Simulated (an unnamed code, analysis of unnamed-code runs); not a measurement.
# Local vibrational mode of the Na-H pair in ZnO (PBE)

How near does this set-up come to the measured local vibrational mode? Subject: Na-H pair in ZnO. Set-up: PBE, 72-site cell, PBE lattice, 420 eV, k: the single point 1/4 1/4 1/4, anharmonic cut along the mode. The model is a cell of 72 host atoms with Na put on another atom's site and H put in between. The frequencies come from force constants among the defect atom and its neighbours, with the masses of the isotopes named.

What was measured. O-H stretch, 1H: 3304 cm⁻¹ at 9 K, by FTIR absorption (“Critical increase in Na-doping facilitates acceptor band movements that yields ~180 meV shallow hole conduction in ZnO bulk crystals”, 2017, pmc:5341155).

Program: the unnamed code. Level of theory: plane-wave PAW DFT, PBE; relaxation of all atoms of a defect supercell. Results are calculated unless marked as measured.

### 1. Set-up

The cell holds 73 atoms: 35 Zn, 36 O, 1 Na and 1 H. Cell: a = 9.839 Å, b = 9.839 Å, c = 10.587 Å, α = 90.0°, β = 90.0°, γ = 120.0°. It derives from ZnO (space group P6_3mc). Nearest the centre at fractional (0.556, 0.444, 0.642): O39 at 0.50 Å, H73 at 1.51 Å, Na38 at 1.51 Å, Zn61 at 2.21 Å, Zn29 at 2.21 Å, Zn37 at 2.21 Å, O60 at 2.86 Å, O28 at 2.86 Å.

The host's primitive cell comes from a first run (plane-wave PAW DFT, PBE; relaxation of the host's cell and atoms): vectors of 3.280, 3.280 and 5.293 Å. That is 12.33 Å³ an atom, 3.6 % over the diffraction cell's volume. The supercell is built on it.

### 2. Relaxation, charge 0

Every later number rests on the structure around the defect, so the atoms are relaxed at the host's lattice first.

File relax/input.yaml:

```yaml
relax:
  f_tol: 0.01
  max_steps: 80
  random_displacement: { amplitude: 0.02, seed: 368 }
crystal:
  lattice:
    - [9.83855992, 0.0, 0.0]
    - [-4.91927996, 8.52044282, 0.0]
    - [0.0, 0.0, 10.58650211]
  atoms:
    - { symbol: Zn, position: [0.111111111, 0.222222222, 0.249983552] }
    - { symbol: Zn, position: [0.222222222, 0.111111111, -1.6448e-05] }
    - { symbol: O, position: [0.222222222, 0.111111111, 0.189521448] }
    - { symbol: O, position: [0.111111111, 0.222222222, 0.439521448] }
    - { symbol: Zn, position: [0.111111111, 0.222222222, 0.749983552] }
    - { symbol: Zn, position: [0.222222222, 0.111111111, 0.499983552] }
    - { symbol: O, position: [0.222222222, 0.111111111, 0.689521448] }
    - { symbol: O, position: [0.111111111, 0.222222222, 0.939521448] }
    - { symbol: Zn, position: [0.111111111, 0.555555556, 0.249983552] }
    - { symbol: Zn, position: [0.222222222, 0.444444444, -1.6448e-05] }
    - { symbol: O, position: [0.222222222, 0.444444444, 0.189521448] }
    - { symbol: O, position: [0.111111111, 0.555555556, 0.439521448] }
    - { symbol: Zn, position: [0.111111111, 0.555555556, 0.749983552] }
    - { symbol: Zn, position: [0.222222222, 0.444444444, 0.499983552] }
    - { symbol: O, position: [0.222222222, 0.444444444, 0.689521448] }
    - { symbol: O, position: [0.111111111, 0.555555556, 0.939521448] }
    - { symbol: Zn, position: [0.111111111, 0.888888889, 0.249983552] }
    - { symbol: Zn, position: [0.222222222, 0.777777778, -1.6448e-05] }
    - { symbol: O, position: [0.222222222, 0.777777778, 0.189521448] }
    - { symbol: O, position: [0.111111111, 0.888888889, 0.439521448] }
    - { symbol: Zn, position: [0.111111111, 0.888888889, 0.749983552] }
    - { symbol: Zn, position: [0.222222222, 0.777777778, 0.499983552] }
    - { symbol: O, position: [0.222222222, 0.777777778, 0.689521448] }
    - { symbol: O, position: [0.111111111, 0.888888889, 0.939521448] }
    - { symbol: Zn, position: [0.444444444, 0.222222222, 0.249983552] }
    - { symbol: Zn, position: [0.555555556, 0.111111111, -1.6448e-05] }
    - { symbol: O, position: [0.555555556, 0.111111111, 0.189521448] }
    - { symbol: O, position: [0.444444444, 0.222222222, 0.439521448] }
    - { symbol: Zn, position: [0.444444444, 0.222222222, 0.749983552] }
    - { symbol: Zn, position: [0.555555556, 0.111111111, 0.499983552] }
    - { symbol: O, position: [0.555555556, 0.111111111, 0.689521448] }
    - { symbol: O, position: [0.444444444, 0.222222222, 0.939521448] }
    - { symbol: Zn, position: [0.444444444, 0.555555556, 0.249983552] }
    - { symbol: Zn, position: [0.555555556, 0.444444444, -1.6448e-05] }
    - { symbol: O, position: [0.555555556, 0.444444444, 0.189521448] }
    - { symbol: O, position: [0.444444444, 0.555555556, 0.439521448] }
    - { symbol: Zn, position: [0.444444444, 0.555555556, 0.749983552] }
    - { symbol: Na, position: [0.555555556, 0.444444444, 0.499983552] }
    - { symbol: O, position: [0.555555556, 0.444444444, 0.689521448] }
    - { symbol: O, position: [0.444444444, 0.555555556, 0.939521448] }
    - { symbol: Zn, position: [0.444444444, 0.888888889, 0.249983552] }
    - { symbol: Zn, position: [0.555555556, 0.777777778, -1.6448e-05] }
    - { symbol: O, position: [0.555555556, 0.777777778, 0.189521448] }
    - { symbol: O, position: [0.444444444, 0.888888889, 0.439521448] }
    - { symbol: Zn, position: [0.444444444, 0.888888889, 0.749983552] }
    - { symbol: Zn, position: [0.555555556, 0.777777778, 0.499983552] }
    - { symbol: O, position: [0.555555556, 0.777777778, 0.689521448] }
    - { symbol: O, position: [0.444444444, 0.888888889, 0.939521448] }
    - { symbol: Zn, position: [0.777777778, 0.222222222, 0.249983552] }
    - { symbol: Zn, position: [0.888888889, 0.111111111, -1.6448e-05] }
    - { symbol: O, position: [0.888888889, 0.111111111, 0.189521448] }
    - { symbol: O, position: [0.777777778, 0.222222222, 0.439521448] }
    - { symbol: Zn, position: [0.777777778, 0.222222222, 0.749983552] }
    - { symbol: Zn, position: [0.888888889, 0.111111111, 0.499983552] }
    - { symbol: O, position: [0.888888889, 0.111111111, 0.689521448] }
    - { symbol: O, position: [0.777777778, 0.222222222, 0.939521448] }
    - { symbol: Zn, position: [0.777777778, 0.555555556, 0.249983552] }
    - { symbol: Zn, position: [0.888888889, 0.444444444, -1.6448e-05] }
    - { symbol: O, position: [0.888888889, 0.444444444, 0.189521448] }
    - { symbol: O, position: [0.777777778, 0.555555556, 0.439521448] }
    - { symbol: Zn, position: [0.777777778, 0.555555556, 0.749983552] }
    - { symbol: Zn, position: [0.888888889, 0.444444444, 0.499983552] }
    - { symbol: O, position: [0.888888889, 0.444444444, 0.689521448] }
    - { symbol: O, position: [0.777777778, 0.555555556, 0.939521448] }
    - { symbol: Zn, position: [0.777777778, 0.888888889, 0.249983552] }
    - { symbol: Zn, position: [0.888888889, 0.777777778, -1.6448e-05] }
    - { symbol: O, position: [0.888888889, 0.777777778, 0.189521448] }
    - { symbol: O, position: [0.777777778, 0.888888889, 0.439521448] }
    - { symbol: Zn, position: [0.777777778, 0.888888889, 0.749983552] }
    - { symbol: Zn, position: [0.888888889, 0.777777778, 0.499983552] }
    - { symbol: O, position: [0.888888889, 0.777777778, 0.689521448] }
    - { symbol: O, position: [0.777777778, 0.888888889, 0.939521448] }
    - { symbol: H, position: [0.555555999, 0.444444001, 0.784609448] }
basis:
  ecutwfc: 420
  xc_grid: 2
hamiltonian:
  xc: pbe
kpoints:
  mp_grid: { grid: [1, 1, 1], shift: [0.25, 0.25, 0.25] }
scf:
  occupations: { method: fermi_dirac, width: 0.01 }
  max_iter: 120
output:
  forces: true
checkpoint:
  write: "../relax.run"
  compress: false
  write_wavefunctions: true
  write_every: 100000
```

The run is started by

```bash
> dft run input.yaml --threads 2 --pin off --max-ram 4710MiB --backend cpu --events-out ev --progress --plain --runs-dir out
```

Numbers of over 12 decimals in the logs are rounded to 6 here.

Output:

```text
[... repeated set-up lines and file paths are left out, and long positions are rounded to six places ...]
Engine: dft, aarch64-unknown-linux-gnu
Pseudopotentials: kind: paw
Pseudopotential: Zn, paw, valence charge 12, recommended cutoff 420 eV (normal), Zn.paw
Pseudopotential: O, paw, valence charge 6, recommended cutoff 420 eV (normal), O.paw
Pseudopotential: Na, paw, valence charge 9, recommended cutoff 420 eV (normal), Na.paw
Pseudopotential: H, paw, valence charge 1, recommended cutoff 420 eV (normal), H.paw
Functional definition: PBE
  parameter kappa = 0.804
  parameter beta = 0.066725
  exchange = pbe_x(kappa = kappa, mu = beta*pi^2/3)
  correlation = pbe_c(beta = beta)
Crystal: 73 atoms, lattice volume = 887.455 Å³
Basis set: ecut = 420 eV, 17351 PW (Γ), exchange–correlation on 144×144×144 points (8 copies of the dense FFT grid, shifted against one another)
Bands: 396, of which v1, the nominal top of the filled ones, is band 323 counted from 1 (322 counted from 0)
Symmetry: 1 space group operations
k-points: 1
Non-local potential: Zn, projectors of the file, l = 0: 2, l = 1: 2, l = 2: 3, l = 3: 1
Non-local potential: O, projectors of the file, l = 0: 2, l = 1: 2, l = 2: 1
Non-local potential: Na, projectors of the file, l = 0: 3, l = 1: 2, l = 2: 1
Non-local potential: H, projectors of the file, l = 0: 2, l = 1: 1
PAW form: soft (Blöchl's): semilocal exchange-correlation on the pseudo side does not see the compensation charge
PAW one-centre angular grid: Zn, 590 points (default); XC on 64 Gauss nodes
PAW one-centre angular grid: O, 110 points (default); XC on 64 Gauss nodes
PAW one-centre angular grid: Na, 110 points (default); XC on 64 Gauss nodes
PAW one-centre angular grid: H, 110 points (default); XC on 64 Gauss nodes
Initial density: superposition of atomic densities (neutral atoms: chi_scale 0, normalization atom), corrected by the library's trained network
Initial wavefunctions: pseudopotential atomic-orbital guess
Functional: x = pbe(κ = 0.804, μ = 0.219515), c = pbe(β = 0.066725)
SCF iter   1: F=—  HF=-138108.262766 eV  |F-HF|=—  |Δ(HF+E_count)|=         —  Δρ=2.11e-3  dr2=2.95e-2  ethr=1.77e-3  ⟨swp⟩=6.0  Hψ=1641  notcnv=0  defer=6
preconditioner: auto → Resta (q_TF=auto, 2.588 Å⁻¹)  ε∞=7.3  [insulator: Δε(μ)=1.970 eV  Ē_g=12.635 eV  σ=0.010 eV  W_gap=1.00  n_scr=242 (ndim 8)  ℏωp=31.6 eV  f_vac=0.044  D(μ)=0.00/eV (n_scr^D=0)  ε∞_Penn≈7.3]
SCF iter   2: F=—  HF=-138108.261623 eV  |F-HF|=—  |Δ(HF+E_count)|=   1.14e-3  Δρ=1.00e-3  dr2=5.90e-3  ethr=4.57e-6  ⟨swp⟩=2.0  Hψ=783  notcnv=0  defer=69
SCF iter   3: F=—  HF=-138108.262979 eV  |F-HF|=—  |Δ(HF+E_count)|=   1.36e-3  Δρ=4.18e-4  dr2=2.18e-3  ethr=9.13e-7  ⟨swp⟩=2.0  Hψ=614  notcnv=0  defer=69
SCF iter   4: F=—  HF=-138108.263371 eV  |F-HF|=—  |Δ(HF+E_count)|=   3.92e-4  Δρ=1.60e-4  dr2=2.63e-4  ethr=3.38e-7  ⟨swp⟩=2.0  Hψ=653  notcnv=0  defer=69
SCF iter   5: F=—  HF=-138108.263363 eV  |F-HF|=—  |Δ(HF+E_count)|=   8.50e-6  Δρ=7.87e-5  dr2=6.77e-5  ethr=4.07e-8  ⟨swp⟩=2.0  Hψ=610  notcnv=0  defer=69
SCF iter   6: F=—  HF=-138108.263372 eV  |F-HF|=—  |Δ(HF+E_count)|=   9.63e-6  Δρ=3.99e-5  dr2=1.44e-5  ethr=1.05e-8  ⟨swp⟩=2.0  Hψ=649  notcnv=0  defer=69
SCF iter   7: F=-138108.263371 eV  HF=-138108.263371 eV  |F-HF|=2.30e-7  |Δ(HF+E_count)|=   1.83e-6  Δρ=1.48e-5  dr2=1.85e-6  ethr=3.87e-10  ⟨swp⟩=3.0  Hψ=1504  notcnv=0
SCF 1 converged in 7 iterations: F = -138108.263371 eV  dr2 = 1.85e-6
  greatest PAW one-centre occupation: 1.001 electrons in one spin orbital (limit 2), on the Na atom at site 37 (counted from 0), in its partial waves of l = 1
relax step   1: F+E_penalty+E_count = -138108.26337080 eV  Δ(F+E_penalty+E_count) = +0.000e0 eV  max|allowed force component| = 3.303e0 eV/Å  Δτ_max = 0.0000 Å  (7 SCF iters, dr2 threshold 2.50e-6 eV, accepted)
[... the SCF cycles and remarks between the steps are left out from here to the last step ...]
relax step   2: F+E_penalty+E_count = -138109.44359707 eV  Δ(F+E_penalty+E_count) = -1.180e0 eV  max|allowed force component| = 2.324e0 eV/Å  Δτ_max = 0.1393 Å  (7 SCF iters, dr2 threshold 1.00e-4 eV, accepted)
relax step   3: F+E_penalty+E_count = -138110.07484135 eV  Δ(F+E_penalty+E_count) = -6.312e-1 eV  max|allowed force component| = 5.971e-1 eV/Å  Δτ_max = 0.1996 Å  (7 SCF iters, dr2 threshold 1.00e-4 eV, accepted)
relax step   4: F+E_penalty+E_count = -138110.10310514 eV  Δ(F+E_penalty+E_count) = -2.826e-2 eV  max|allowed force component| = 3.290e-2 eV/Å  Δτ_max = 0.0489 Å  (6 SCF iters, dr2 threshold 2.35e-5 eV, accepted)
relax step   5: F+E_penalty+E_count = -138110.10429134 eV  Δ(F+E_penalty+E_count) = -1.186e-3 eV  max|allowed force component| = 1.746e-2 eV/Å  Δτ_max = 0.0070 Å  (8 SCF iters, accepted)
SCF iter   1: F=—  HF=-138110.104404 eV  |F-HF|=—  |Δ(HF+E_count)|=         —  Δρ=3.11e-4  dr2=3.89e-4  ethr=5.38e-7  ⟨swp⟩=4.0  Hψ=973  notcnv=0  defer=67
SCF iter   2: F=—  HF=-138110.104265 eV  |F-HF|=—  |Δ(HF+E_count)|=   1.39e-4  Δρ=1.53e-4  dr2=9.49e-5  ethr=6.02e-8  ⟨swp⟩=3.0  Hψ=779  notcnv=0  defer=67
SCF iter   3: F=—  HF=-138110.104551 eV  |F-HF|=—  |Δ(HF+E_count)|=   2.86e-4  Δρ=2.89e-5  dr2=7.34e-6  ethr=1.47e-8  ⟨swp⟩=3.0  Hψ=653  notcnv=0  defer=67
SCF iter   4: F=—  HF=-138110.104551 eV  |F-HF|=—  |Δ(HF+E_count)|=   2.91e-7  Δρ=1.52e-5  dr2=2.04e-6  ethr=1.14e-9  ⟨swp⟩=2.0  Hψ=651  notcnv=0  defer=67
SCF iter   5: F=—  HF=-138110.104550 eV  |F-HF|=—  |Δ(HF+E_count)|=   2.13e-7  Δρ=6.24e-6  dr2=4.14e-7  ethr=3.16e-10  ⟨swp⟩=2.0  Hψ=651  notcnv=0  defer=67
SCF iter   6: F=—  HF=-138110.104550 eV  |F-HF|=—  |Δ(HF+E_count)|=   3.55e-8  Δρ=3.67e-6  dr2=1.30e-7  ethr=1.55e-11  ⟨swp⟩=5.0  Hψ=1556  notcnv=0
SCF iter   7: F=-138110.104550 eV  HF=-138110.104550 eV  |F-HF|=1.66e-9  |Δ(HF+E_count)|=   4.28e-8  Δρ=1.26e-6  dr2=1.79e-8  ethr=1.55e-11  ⟨swp⟩=5.0  Hψ=1282  notcnv=0
SCF 6 converged in 7 iterations: F = -138110.104550 eV  dr2 = 1.79e-8
relax step   6: F+E_penalty+E_count = -138110.10455034 eV  Δ(F+E_penalty+E_count) = -2.590e-4 eV  max|allowed force component| = 6.989e-3 eV/Å  Δτ_max = 0.0034 Å  (7 SCF iters, accepted)
NSCF: frozen V_eff on 1 k-points
the band table was solved once a step of the walk had ended and its energy, with any forces and stress, was formed, with the checks that follow a solve (1364 applications of the Hamiltonian). They found nothing against the state; [...]
SCF converged after 7 iterations
Free energy (F): -138110.104550 eV
Harris-Foulkes:  -138110.104550 eV  (|F-HF|=1.66e-9)
Internal energy: -138110.104550 eV  (E = F + TS)
E sigma→0 (E₀):  -138110.104550 eV
Fermi energy:    7.714417 eV
--- Per-component energies (eV) ---
  E_band       = 671.377958
  E_kinetic    = 10994.766447
  E_local      = -72838.698657  (includes V_loc(G=0)·N_el)
  E_nonlocal   = 23528.768706
  E_hartree    = 29835.839694
  E_xc         = -7464.685782
  E_vxc        = -5219.528224  (∫ρ·V_xc dr)
  E_paw        = -70078.627206  (= ΣΔE_a)
  E_vpaw       = -15465.686107  (= ΣTr[D̂ρ^β])
  E_aug_tail   = 0.073942  (compensation charges beyond the density's cutoff)
  E_ewald      = -52087.541695
  E_smearing   = -0.000000  (= −TS)
  E_closure    = 0.000000  (closes the sum)
  Σ components = -138110.104550   (vs F -138110.104550, Δ=0.00e0)
--- Forces (eV/Å), atoms counted from 1 ---
  atom   1  Zn    -0.00062311    -0.00029373    -0.00031672
  atom   2  Zn    -0.00016792    -0.00189084    -0.00011114
  [... 25 atoms left out ...]
  atom  28  O     -0.00010775     0.00233873     0.00295986
  atom  29  Zn     0.00029185     0.00338208    -0.00336267
  [... 1 atom left out ...]
  atom  31  O      0.00079346    -0.00077453    -0.00006707
  [... 4 atoms left out ...]
  atom  36  O      0.00251070    -0.00109744     0.00273531
  atom  37  Zn    -0.00115018     0.00087922    -0.00344044
  atom  38  Na    -0.00043242     0.00066732    -0.00258019
  atom  39  O      0.00620397    -0.00314732     0.00261731
  [... 20 atoms left out ...]
  atom  60  O     -0.00174446    -0.00251225     0.00105856
  atom  61  Zn    -0.00328394    -0.00223770     0.00079184
  [... 11 atoms left out ...]
  atom  73  H     -0.00698854     0.00177080    -0.00236793
  max |Σ_I F_I| component: 5.17e-4 eV/Å
--- Band table (eV) ---
  k-point 0: bands = ["-42.3685", "-14.3907", "-14.3341", "-14.3334", [... 388 left out ...] "16.6235", "16.6674", "16.7883", "16.8425"]
--- Relaxed structure (6 steps of the walk, 6 accepted, 0 SCFs on fresh bases) ---
  F+E_penalty+E_count = -138110.10455034 eV   max|allowed force component| = 6.989e-3 eV/Å
  atoms:
    - { symbol: Zn, position: [0.110743, 0.222357, 0.249067] }
    - { symbol: Zn, position: [0.221342, 0.110536, 0.000106] }
    [... 25 atoms left out ...]
    - { symbol: O, position: [0.435358, 0.203829, 0.436834] }
    - { symbol: Zn, position: [0.431390, 0.197044, 0.751408] }
    [... 1 atom left out ...]
    - { symbol: O, position: [0.557080, 0.109981, 0.687648] }
    [... 4 atoms left out ...]
    - { symbol: O, position: [0.435619, 0.563906, 0.436848] }
    - { symbol: Zn, position: [0.431836, 0.567786, 0.751738] }
    - { symbol: Na, position: [0.555505, 0.443958, 0.508357] }
    - { symbol: O, position: [0.555361, 0.444343, 0.723174] }
    [... 20 atoms left out ...]
    - { symbol: O, position: [0.795693, 0.564124, 0.436958] }
    - { symbol: Zn, position: [0.802652, 0.568241, 0.751258] }
    [... 11 atoms left out ...]
    - { symbol: H, position: [0.556211, 0.443817, 0.815805] }
```

It took 4.7 min on 2 threads of Arm Neoverse V1, shared host; peak memory 2.2 GiB.

Relaxation path:

| step | energy less that of the first step (eV) | largest force component (eV/Å) |
| --- | --- | --- |
| 1 | 0.0000 | 3.3032 |
| 2 | -1.1802 | 2.3244 |
| 3 | -1.8115 | 0.5971 |
| 4 | -1.8397 | 0.0329 |
| 5 | -1.8409 | 0.0175 |
| 6 | -1.8412 | 0.0070 |

The atoms that moved most (Å, from the sites as typed, ahead of the random displacement, the mean shift of all atoms taken out):

| atom | dx | dy | dz | length |
| --- | --- | --- | --- | --- |
| O39 | 0.000 | 0.001 | 0.355 | 0.355 |
| H73 | 0.011 | -0.004 | 0.329 | 0.329 |
| Zn61 | 0.184 | 0.110 | 0.013 | 0.214 |
| Zn29 | -0.003 | -0.213 | 0.014 | 0.213 |
| Zn37 | -0.183 | 0.106 | 0.018 | 0.212 |
| O28 | 0.002 | -0.155 | -0.029 | 0.158 |
| O60 | 0.135 | 0.075 | -0.028 | 0.157 |
| O36 | -0.127 | 0.073 | -0.029 | 0.149 |

Neighbours of the ideal centre at the end:

| atom | distance (Å) |
| --- | --- |
| O39 | 0.856 |
| Na38 | 1.418 |
| H73 | 1.837 |
| Zn61 | 2.401 |
| Zn37 | 2.403 |
| Zn29 | 2.404 |
| O36 | 2.982 |
| O60 | 2.985 |
| O28 | 2.989 |

Neighbours of the added atoms: H73: O39 0.98, Zn34 2.09, Zn61 2.21 Å.

Read from the output:

| Item | Value |
| --- | --- |
| free energy | -138110.1046 eV |

The relaxation ends 25 meV an atom lower than the displaced start, with a largest force component of 0.0070 eV/Å.

(Part 1 of 2 ends here.)

[Logs are printed without paths, hosts, clocks, repeated set-up lines and the standing remarks that a program may print on its own settings, such as how far it seeks lower states.]

[Hosts, paths, dates, database ids (printed as entryN), source tags and the programs' standing remarks are cut or masked in the printed files.]

[For some hosts the program warned that the k-mesh of the response run may be too coarse for force constants and the static dielectric constant; such warnings are not shown here.]
